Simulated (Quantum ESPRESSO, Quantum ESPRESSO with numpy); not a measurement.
# Carriers in CaS (Oldhamite)

Aim: where do the bands of CaS (Oldhamite) have their extrema, how heavy are electrons and holes, and what Seebeck coefficient follows?

Main program and level: Quantum ESPRESSO 7.5; DFT LDA, scalar-relativistic, plane waves, PseudoDojo norm-conserving pseudopotentials.

Report form: the programs' logs are mostly left out.

The database entry behind the starting cell differs from later determinations by our own check (0.1 to 0.3 % short, probably kX units), so it need not match the best structure at ambient conditions.

## (1) Starting point

The structure is cubic, space group Fm-3m (No. 225). The conventional cell has a = 5.686 Å, b = 5.686 Å, c = 5.686 Å, α = 90.00°, β = 90.00°, γ = 90.00°. Nearest to Ca lie 6 S at 2.84 Å. S has 6 Ca at 2.84 Å nearest. Farther neighbours and most contacts between anions are not listed.

## (2) A first look on a coarse mesh

A cheap first run: it tells metal from semiconductor and sets the mesh and the occupations of what follows.

probe.in

```
&CONTROL
  calculation = 'scf'
  prefix      = 'x'
  outdir      = './tmp'
  pseudo_dir  = './pseudo'
  tprnfor     = .true.
  tstress     = .true.
  verbosity   = 'high'
/
&SYSTEM
  ibrav       = 0
  nat         = 2
  ntyp        = 2
  ecutwfc     = 72.0
  occupations = 'smearing'
  smearing    = 'gaussian'
  degauss     = 0.01
/
&ELECTRONS
  conv_thr         = 1.0d-07
  mixing_beta      = 0.7
  electron_maxstep = 100
/
ATOMIC_SPECIES
 Ca     40.0780  Ca.upf
 S      32.0600  S.upf
CELL_PARAMETERS angstrom
     0.000000000    2.843000000    2.843000000
     2.843000000    0.000000000    2.843000000
     2.843000000    2.843000000    0.000000000
ATOMIC_POSITIONS crystal
 Ca     0.000000000   0.000000000   0.000000000
 S      0.500000000   0.500000000   0.500000000
K_POINTS automatic
 6 6 6 0 0 0
```

On the command line:

```
> OMP_NUM_THREADS=1 mpirun -n 4 pw.x -nk 4 -in probe.in > probe.out
```

The job ended after 2.4 s (4 MPI ranks of Intel Xeon 6975P-C (Granite Rapids), shared host; peak memory 0.08 GiB; 8.9 s of CPU time).

This step gave:

- free energy: -1357.8100 eV
- energy per atom: -678.9050 eV
- volume per atom: 22.98 Å³
- pressure: -3.868 GPa
- gap on the ground-state mesh: 2.139 eV

The cell starts stretched (-3.9 GPa), and the mesh shows a gap of 2.14 eV.

## (3) Ground state

The self-consistent density of the unstrained cell, on which its band runs build.

scf.in, as its differences from probe.in of step 2:

```diff
@@ -7,3 +7,2 @@
   tstress     = .true.
-  verbosity   = 'high'
 /
@@ -14,8 +13,7 @@
   ecutwfc     = 72.0
-  occupations = 'smearing'
-  smearing    = 'gaussian'
-  degauss     = 0.01
+  occupations = 'fixed'
+  nbnd        = 10
 /
 &ELECTRONS
-  conv_thr         = 1.0d-07
+  conv_thr         = 1.0d-12
   mixing_beta      = 0.7
@@ -34,2 +32,2 @@
 K_POINTS automatic
- 6 6 6 0 0 0
+ 8 8 8 0 0 0
```

On the command line:

```
> OMP_NUM_THREADS=1 mpirun -n 4 pw.x -nk 4 -in scf.in > scf.out
```

Elapsed: 5.5 s, on 4 MPI ranks; peak memory 0.08 GiB.

This step gave:

```
free energy                  : -1357.8106 eV
energy per atom              : -678.9053 eV
pressure                     : -3.894 GPa
gap on the ground-state mesh : 2.142 eV
```

At this level the gap is 2.14 eV on the k-mesh of the self-consistent run, which can miss the band edges.

## (4) Band mesh and path

A mesh of 20×20×20 points at fixed density shows where the extrema lie and feeds the interpolation.

nscf.in

```
&CONTROL
  verbosity = 'high'
  calculation = 'nscf'
  prefix      = 'x'
  outdir      = './tmp'
  pseudo_dir  = './pseudo'
/
&SYSTEM
  nbnd = 16
  ibrav       = 0
  nat         = 2
  ntyp        = 2
  ecutwfc     = 72.0
  occupations = 'fixed'
/
&ELECTRONS
  diago_full_acc = .true.
  diago_thr_init = 1.0d-9
  conv_thr         = 1.0d-12
  mixing_beta      = 0.7
  electron_maxstep = 100
/
ATOMIC_SPECIES
 Ca     40.0780  Ca.upf
 S      32.0600  S.upf
CELL_PARAMETERS angstrom
     0.000000000    2.843000000    2.843000000
     2.843000000    0.000000000    2.843000000
     2.843000000    2.843000000    0.000000000
ATOMIC_POSITIONS crystal
 Ca     0.000000000   0.000000000   0.000000000
 S      0.500000000   0.500000000   0.500000000
K_POINTS automatic
 20 20 20 0 0 0
```

On the command line:

```
> OMP_NUM_THREADS=1 mpirun -n 4 pw.x -nk 4 -in nscf.in > nscf.out
```

Run time: 29 s. Hardware: 4 MPI ranks; peak memory 0.08 GiB.

Numbers from this step:

| Item | Value |
| --- | --- |
| gap on the band mesh | 2.142 eV |

## (5) Curvature at the band edges

The curvature is taken from levels at small steps around each extremum, in 13 directions and at two step lengths.

bands.in, as its differences from nscf.in of step 4:

```diff
@@ -2,3 +2,3 @@
   verbosity = 'high'
-  calculation = 'nscf'
+  calculation = 'bands'
   prefix      = 'x'
@@ -32,3 +32,12 @@
  S      0.500000000   0.500000000   0.500000000
-K_POINTS automatic
- 20 20 20 0 0 0
+K_POINTS crystal
+ 106
+   0.000000000 -0.500000000 -0.500000000 1
+   0.000000000 -0.481900900 -0.481900900 1
+   0.018099100 -0.500000000 -0.481900900 1
+   0.018099100 -0.481900900 -0.500000000 1
+   0.012797996 -0.487202004 -0.474404007 1
+  -0.012797996 -0.487202004 -0.500000000 1
+   0.012797996 -0.474404007 -0.487202004 1
+  -0.012797996 -0.500000000 -0.487202004 1
+      [... 98 more points cut here ...]
```

On the command line:

```
> OMP_NUM_THREADS=1 mpirun -n 4 pw.x -nk 4 -in bands.in > bands.out
```

Run time: 12 s. Hardware: 4 MPI ranks; peak memory 0.09 GiB.

Numbers from this step:

| Quantity | Value |
| --- | --- |
| gap | 2.142 eV |
| least direct gap at the extrema | 2.966 eV |

Principal masses from central differences at 0.008 and 0.03 1/Å; none where several bands meet, where no mass tensor could be fitted or where the gap at the point is too small for a parabola; 0.04 and 0.08 1/Å away from Γ, extrapolated to zero step, since the plane-wave count jumps with k. Band extrema:

| band | point | k1 | k2 | k3 | valleys in the zone | degeneracy | E - E_VBM (eV) | direct gap there (eV) | m1 (m_e) | m2 (m_e) | m3 (m_e) | DOS mass of one valley (m_e) | conductivity mass (m_e) | non-parabolicity (1/eV) |
| --- | --- | --- | --- | --- | --- | --- | --- | --- | --- | --- | --- | --- | --- | --- |
| conduction | X | 0 | -0.5 | -0.5 | 3 | 1 | 2.142 | 2.966 | 0.299 | 0.299 | 1.42 | 0.503 | 0.406 | - |
| valence | Γ | 0 | 0 | 0 | 1 | 3 | 0 | 3.903 | - | - | - | - | - | - |

Cartesian directions of the cell. Directional masses, by row:

| band | point | branch from the edge | offset from the edge (eV) | m along 100 (m_e) | m along 010 (m_e) | m along 001 (m_e) | m along 110 (m_e) | m along 101 (m_e) | m along 011 (m_e) | m along 111 (m_e) |
| --- | --- | --- | --- | --- | --- | --- | --- | --- | --- | --- |
| conduction | X | 1 | 0 | 1.42 | 0.299 | 0.299 | 0.494 | 0.494 | 0.299 | 0.406 |
| valence | Γ | 1 | 0 | 1.15 | 1.15 | 1.15 | 1.14 | 1.14 | 1.14 | 0.811 |
| valence | Γ | 2 | 0 | 1.15 | 1.15 | 1.15 | 0.708 | 0.708 | 0.708 | 0.811 |
| valence | Γ | 3 | 0 | 0.214 | 0.214 | 0.214 | 0.242 | 0.242 | 0.242 | 0.253 |

The band alignment (eV, zero at the valence-band maximum):

|  | energy (eV) |
| --- | --- |
| conduction X | 2.14 |
| valence Γ | 0.00 |
| valence Γ | 0.00 |
| valence Γ | 0.00 |

The refined gap is 2.142 eV, within a few meV of the value on the ground-state mesh. The valence top is threefold here, which spin–orbit coupling would split.

## (6) Transport from the interpolated bands

Boltzmann transport with one relaxation time: doping only moves the chemical potential, and τ drops out of the Seebeck and Hall coefficients.

This step: DFT LDA, scalar-relativistic, plane waves, PseudoDojo norm-conserving pseudopotentials (Quantum ESPRESSO with numpy post-processing).

Numbers from this step:

```
hole density-of-states mass at 300 K     : 1.6 m_e, all valleys
electron density-of-states mass at 300 K : 1.05 m_e, all valleys; rough where light
gap used                                 : 2.142 eV
```

Rigid bands, constant relaxation time; rows that the mesh does not resolve are left out; x, y and z agree. Transport, by row, the first 40 of 48 rows:

| T (K) | doping (cm^-3, + holes) | mu - E_VBM (eV) | S x (uV/K) | sigma/tau x (1/(Ω m s)) | kappa_e/tau x (W/(m K s)) | S² sigma/tau x (W/(m K² s)) | R_H, B along z (cm³/C) | Lorenz number (1e-8 V²/K²) | conductivity mass (m_e) | minority/majority carriers | mean S with tau ~ 1/DOS (uV/K) |
| --- | --- | --- | --- | --- | --- | --- | --- | --- | --- | --- | --- |
| 300 | -1.00e21 | 2.467 | -32.1 | 6.01e19 | 4.30e14 | 6.20e10 | -0.00549 | 2.39 | 0.469 | 1.80e-43 | -18.1 |
| 300 | -3.00e20 | 2.289 | -69.8 | 1.92e19 | 1.30e14 | 9.39e10 | -0.0183 | 2.25 | 0.439 | 6.00e-40 | -45.9 |
| 300 | -1.00e20 | 2.207 | -129 | 6.58e18 | 4.07e13 | 1.10e11 | -0.0546 | 2.06 | 0.428 | 4.30e-38 | -95.7 |
| 300 | -3.00e19 | 2.154 | -215.8 | 2.00e18 | 1.16e13 | 9.30e10 | -0.182 | 1.93 | 0.423 | 1.10e-36 | -173.9 |
| 300 | -1.00e19 | 2.119 | -304.7 | 6.69e17 | 3.78e12 | 6.21e10 | -0.546 | 1.88 | 0.421 | 1.30e-35 | -259.5 |
| 300 | -3.00e18 | 2.086 | -406.4 | 2.01e17 | 1.12e12 | 3.32e10 | -1.82 | 1.86 | 0.421 | 1.50e-34 | -359.8 |
| 300 | -1.00e18 | 2.057 | -500.4 | 6.70e16 | 3.74e11 | 1.68e10 | -5.46 | 1.86 | 0.42 | 1.40e-33 | -453.4 |
| 300 | -1.00e17 | 1.997 | -698.5 | 6.70e15 | 3.73e10 | 3.27e9 | -54.6 | 1.86 | 0.42 | 1.40e-31 | -651.4 |
| 300 | 1.00e17 | 0.161 | 755.9 | 3.41e15 | 1.89e10 | 1.95e9 | 81 | 1.85 | 0.827 | 1.40e-31 | 703.5 |
| 300 | 1.00e18 | 0.1014 | 557.6 | 3.41e16 | 1.90e11 | 1.06e10 | 8.1 | 1.85 | 0.827 | 1.40e-33 | 505.4 |
| 300 | 3.00e18 | 0.0726 | 463.3 | 1.02e17 | 5.69e11 | 2.19e10 | 2.7 | 1.86 | 0.827 | 1.60e-34 | 411.3 |
| 300 | 1.00e19 | 0.0403 | 360.7 | 3.40e17 | 1.90e12 | 4.43e10 | 0.809 | 1.86 | 0.828 | 1.30e-35 | 309.7 |
| 300 | 3.00e19 | 0.0086 | 269.3 | 1.02e18 | 5.76e12 | 7.37e10 | 0.269 | 1.89 | 0.831 | 1.30e-36 | 220.6 |
| 300 | 1.00e20 | -0.0336 | 175.4 | 3.36e18 | 1.97e13 | 1.03e11 | 0.0803 | 1.96 | 0.84 | 7.60e-38 | 132.7 |
| 300 | 3.00e20 | -0.0909 | 103 | 9.77e18 | 6.20e13 | 1.04e11 | 0.0266 | 2.11 | 0.865 | 2.80e-39 | 68.1 |
| 300 | 1.00e21 | -0.2027 | 51 | 2.95e19 | 2.05e14 | 7.68e10 | 0.00809 | 2.32 | 0.955 | 1.10e-41 | 25.1 |
| 600 | -1.00e21 | 2.46 | -63.7 | 5.95e19 | 8.09e14 | 2.41e11 | -0.0055 | 2.27 | 0.474 | 3.40e-22 | -37.7 |
| 600 | -3.00e20 | 2.274 | -126.1 | 1.89e19 | 2.33e14 | 3.01e11 | -0.0183 | 2.05 | 0.446 | 4.10e-20 | -90.3 |
| 600 | -1.00e20 | 2.176 | -204.1 | 6.44e18 | 7.43e13 | 2.68e11 | -0.0548 | 1.92 | 0.437 | 8.10e-19 | -162.2 |
| 600 | -3.00e19 | 2.099 | -301.2 | 1.95e18 | 2.18e13 | 1.77e11 | -0.182 | 1.86 | 0.434 | 1.20e-17 | -255.8 |
| 600 | -1.00e19 | 2.038 | -393.8 | 6.51e17 | 7.19e12 | 1.01e11 | -0.547 | 1.84 | 0.433 | 1.20e-16 | -347.3 |
| 600 | -3.00e18 | 1.974 | -496.8 | 1.95e17 | 2.15e12 | 4.82e10 | -1.82 | 1.84 | 0.433 | 1.40e-15 | -449.9 |
| 600 | -1.00e18 | 1.916 | -591.3 | 6.52e16 | 7.17e11 | 2.28e10 | -5.47 | 1.83 | 0.432 | 1.20e-14 | -544.2 |
| 600 | -1.00e17 | 1.797 | -789.6 | 6.52e15 | 7.16e10 | 4.06e9 | -54.7 | 1.83 | 0.432 | 1.20e-12 | -742.5 |
| 600 | 1.00e17 | 0.3797 | 848.4 | 3.21e15 | 3.49e10 | 2.31e9 | 80.8 | 1.81 | 0.878 | 1.20e-12 | 794.2 |
| 600 | 1.00e18 | 0.2606 | 650 | 3.21e16 | 3.49e11 | 1.36e10 | 8.08 | 1.81 | 0.878 | 1.20e-14 | 595.8 |
| 600 | 3.00e18 | 0.2036 | 555.4 | 9.63e16 | 1.05e12 | 2.97e10 | 2.69 | 1.81 | 0.878 | 1.40e-15 | 501.3 |
| 600 | 1.00e19 | 0.1406 | 452.1 | 3.21e17 | 3.49e12 | 6.55e10 | 0.808 | 1.82 | 0.879 | 1.20e-16 | 398.1 |
| 600 | 3.00e19 | 0.0816 | 358.5 | 9.59e17 | 1.05e13 | 1.23e11 | 0.269 | 1.83 | 0.881 | 1.30e-17 | 305.1 |
| 600 | 1.00e20 | 0.0119 | 258.5 | 3.17e18 | 3.54e13 | 2.12e11 | 0.0808 | 1.86 | 0.889 | 1.00e-18 | 206.7 |
| 600 | 3.00e20 | -0.0653 | 173.7 | 9.26e18 | 1.08e14 | 2.79e11 | 0.0269 | 1.95 | 0.912 | 7.60e-20 | 124.8 |
| 600 | 1.00e21 | -0.1891 | 98.2 | 2.84e19 | 3.64e14 | 2.74e11 | 0.00818 | 2.14 | 0.991 | 2.10e-21 | 54.2 |
| 900 | -1.00e21 | 2.448 | -92.7 | 5.86e19 | 1.14e15 | 5.04e11 | -0.0055 | 2.16 | 0.481 | 6.00e-15 | -58.3 |
| 900 | -3.00e20 | 2.248 | -168.2 | 1.86e19 | 3.27e14 | 5.25e11 | -0.0183 | 1.96 | 0.456 | 2.60e-13 | -126.3 |
| 900 | -1.00e20 | 2.129 | -253 | 6.29e18 | 1.06e14 | 4.03e11 | -0.0549 | 1.87 | 0.448 | 3.60e-12 | -207.2 |
| 900 | -3.00e19 | 2.024 | -353 | 1.90e18 | 3.14e13 | 2.37e11 | -0.183 | 1.84 | 0.445 | 4.70e-11 | -305.4 |
| 900 | -1.00e19 | 1.935 | -446.5 | 6.34e17 | 1.04e13 | 1.26e11 | -0.549 | 1.83 | 0.444 | 4.40e-10 | -398.4 |
| 900 | -3.00e18 | 1.84 | -549.9 | 1.90e17 | 3.12e12 | 5.76e10 | -1.83 | 1.82 | 0.444 | 5.00e-9 | -501.6 |
| 900 | -1.00e18 | 1.755 | -644.5 | 6.35e16 | 1.04e12 | 2.64e10 | -5.48 | 1.82 | 0.444 | 4.50e-8 | -596.1 |
| 900 | -1.00e17 | 1.576 | -842.8 | 6.35e15 | 1.04e11 | 4.51e9 | -54.8 | 1.82 | 0.444 | 4.50e-6 | -794.4 |

Mean of the diagonal. Table of Seebeck coefficient by p-type doping:

| p-type doping (cm^-3) | 300 K (μV/K) | 600 K (μV/K) | 900 K (μV/K) |
| --- | --- | --- | --- |
| 1.0e17 | 756 | 848 | 905 |
| 1.0e18 | 558 | 650 | 706 |
| 3.0e18 | 463 | 555 | 612 |
| 1.0e19 | 361 | 452 | 508 |
| 3.0e19 | 269 | 358 | 414 |
| 1.0e20 | 175 | 258 | 313 |
| 3.0e20 | 103 | 174 | 224 |
| 1.0e21 | 51 | 98.2 | 139 |

The density of states has structure finer than the step of the table below, so its rows give means over 0.2 eV, whole bins alone (the curve runs from -1.5 to 3.64 eV). Peaks (eV: height): -1.18: 11.6.

Table of density of states by energy, zero at the valence-band maximum; means over each step:

energy (eV), density of states (states/eV/cell) and a bar:
```
     -1.4        2.6 #############
     -1.2        5.9 ##############################
     -1.0        4.2 #####################
     -0.8        2.5 #############
     -0.6        1.2 ######
     -0.4        0.7 ####
     -0.2        0.4 ##
      0.0        0.1 
      0.2        0.0 
      0.4        0.0 
      0.6        0.0 
      0.8        0.0 
      1.0        0.0 
      1.2        0.0 
      1.4        0.0 
      1.6        0.0 
      1.8        0.0 
      2.0        0.0 
      2.2        0.1 
      2.4        0.2 #
      2.6        0.3 #
      2.8        0.4 ##
      3.0        0.5 ##
      3.2        0.6 ###
      3.4        0.7 ###
```

Settings: bands on 20×20×20 points, 1607 star functions (5 a point), sums on 120×120×120; no shift of the gap.

The thermal density-of-states mass of electrons, 1.1 mₑ, agrees with 1.0 mₑ from the curvature and the valley count.

## (7) Summary of results

| Item | Value |
| --- | --- |
| gap | 2.142 eV, indirect |
| valence-band maximum | Γ |
| conduction-band minimum | X |
| electron masses (mₑ) | 0.299, 0.299, 1.42 |
| electron valleys | 3 |
| hole masses along [100], from the top branch down (mₑ) | 1.15, 1.15, 0.214 |
| hole masses along [111], from the top branch down (mₑ) | 0.811, 0.811, 0.253 |
| Seebeck coefficient at 300 K, n-type 1e19 cm⁻³ (x, y, z) | -305, -305, -305 µV/K |
| Seebeck coefficient at 300 K, p-type 1e19 cm⁻³ (x, y, z) | 361, 361, 361 µV/K |

**Reading.** CaS (Oldhamite) has an indirect gap of 2.14 eV at this level, from Γ to X, with conductivity masses of 0.41 mₑ (from the curvature) for electrons and 0.83 mₑ (thermal average) for holes. The conduction valley is strongly anisotropic: its heaviest mass is 4.7 times its lightest. The valence top is 3-fold degenerate, so holes have several branches whose masses depend on direction. At 1e20 cm⁻³ and 300 K the power factor over τ is about equal for electrons and holes. Between 1e17 and 1e18 cm⁻³ the Seebeck coefficient of holes falls by 198 µV/K, the (k/e) ln 10 = 198 µV/K a decade of a non-degenerate gas. Semilocal functionals usually give gaps that are too small, and light masses that are too light along with them. Without spin–orbit coupling the valence top is threefold; the coupling would split off one band and change the heavy-hole masses.

[Launcher and loader lines and one remark on files are left out of these logs.]

[Logs are printed without paths, hosts, clocks, repeated set-up lines and the standing remarks that a program may print on its own settings, such as how far it seeks lower states.]

[Hosts, paths, dates, database ids (printed as entryN), source tags and the programs' standing remarks are cut or masked in the printed files.]
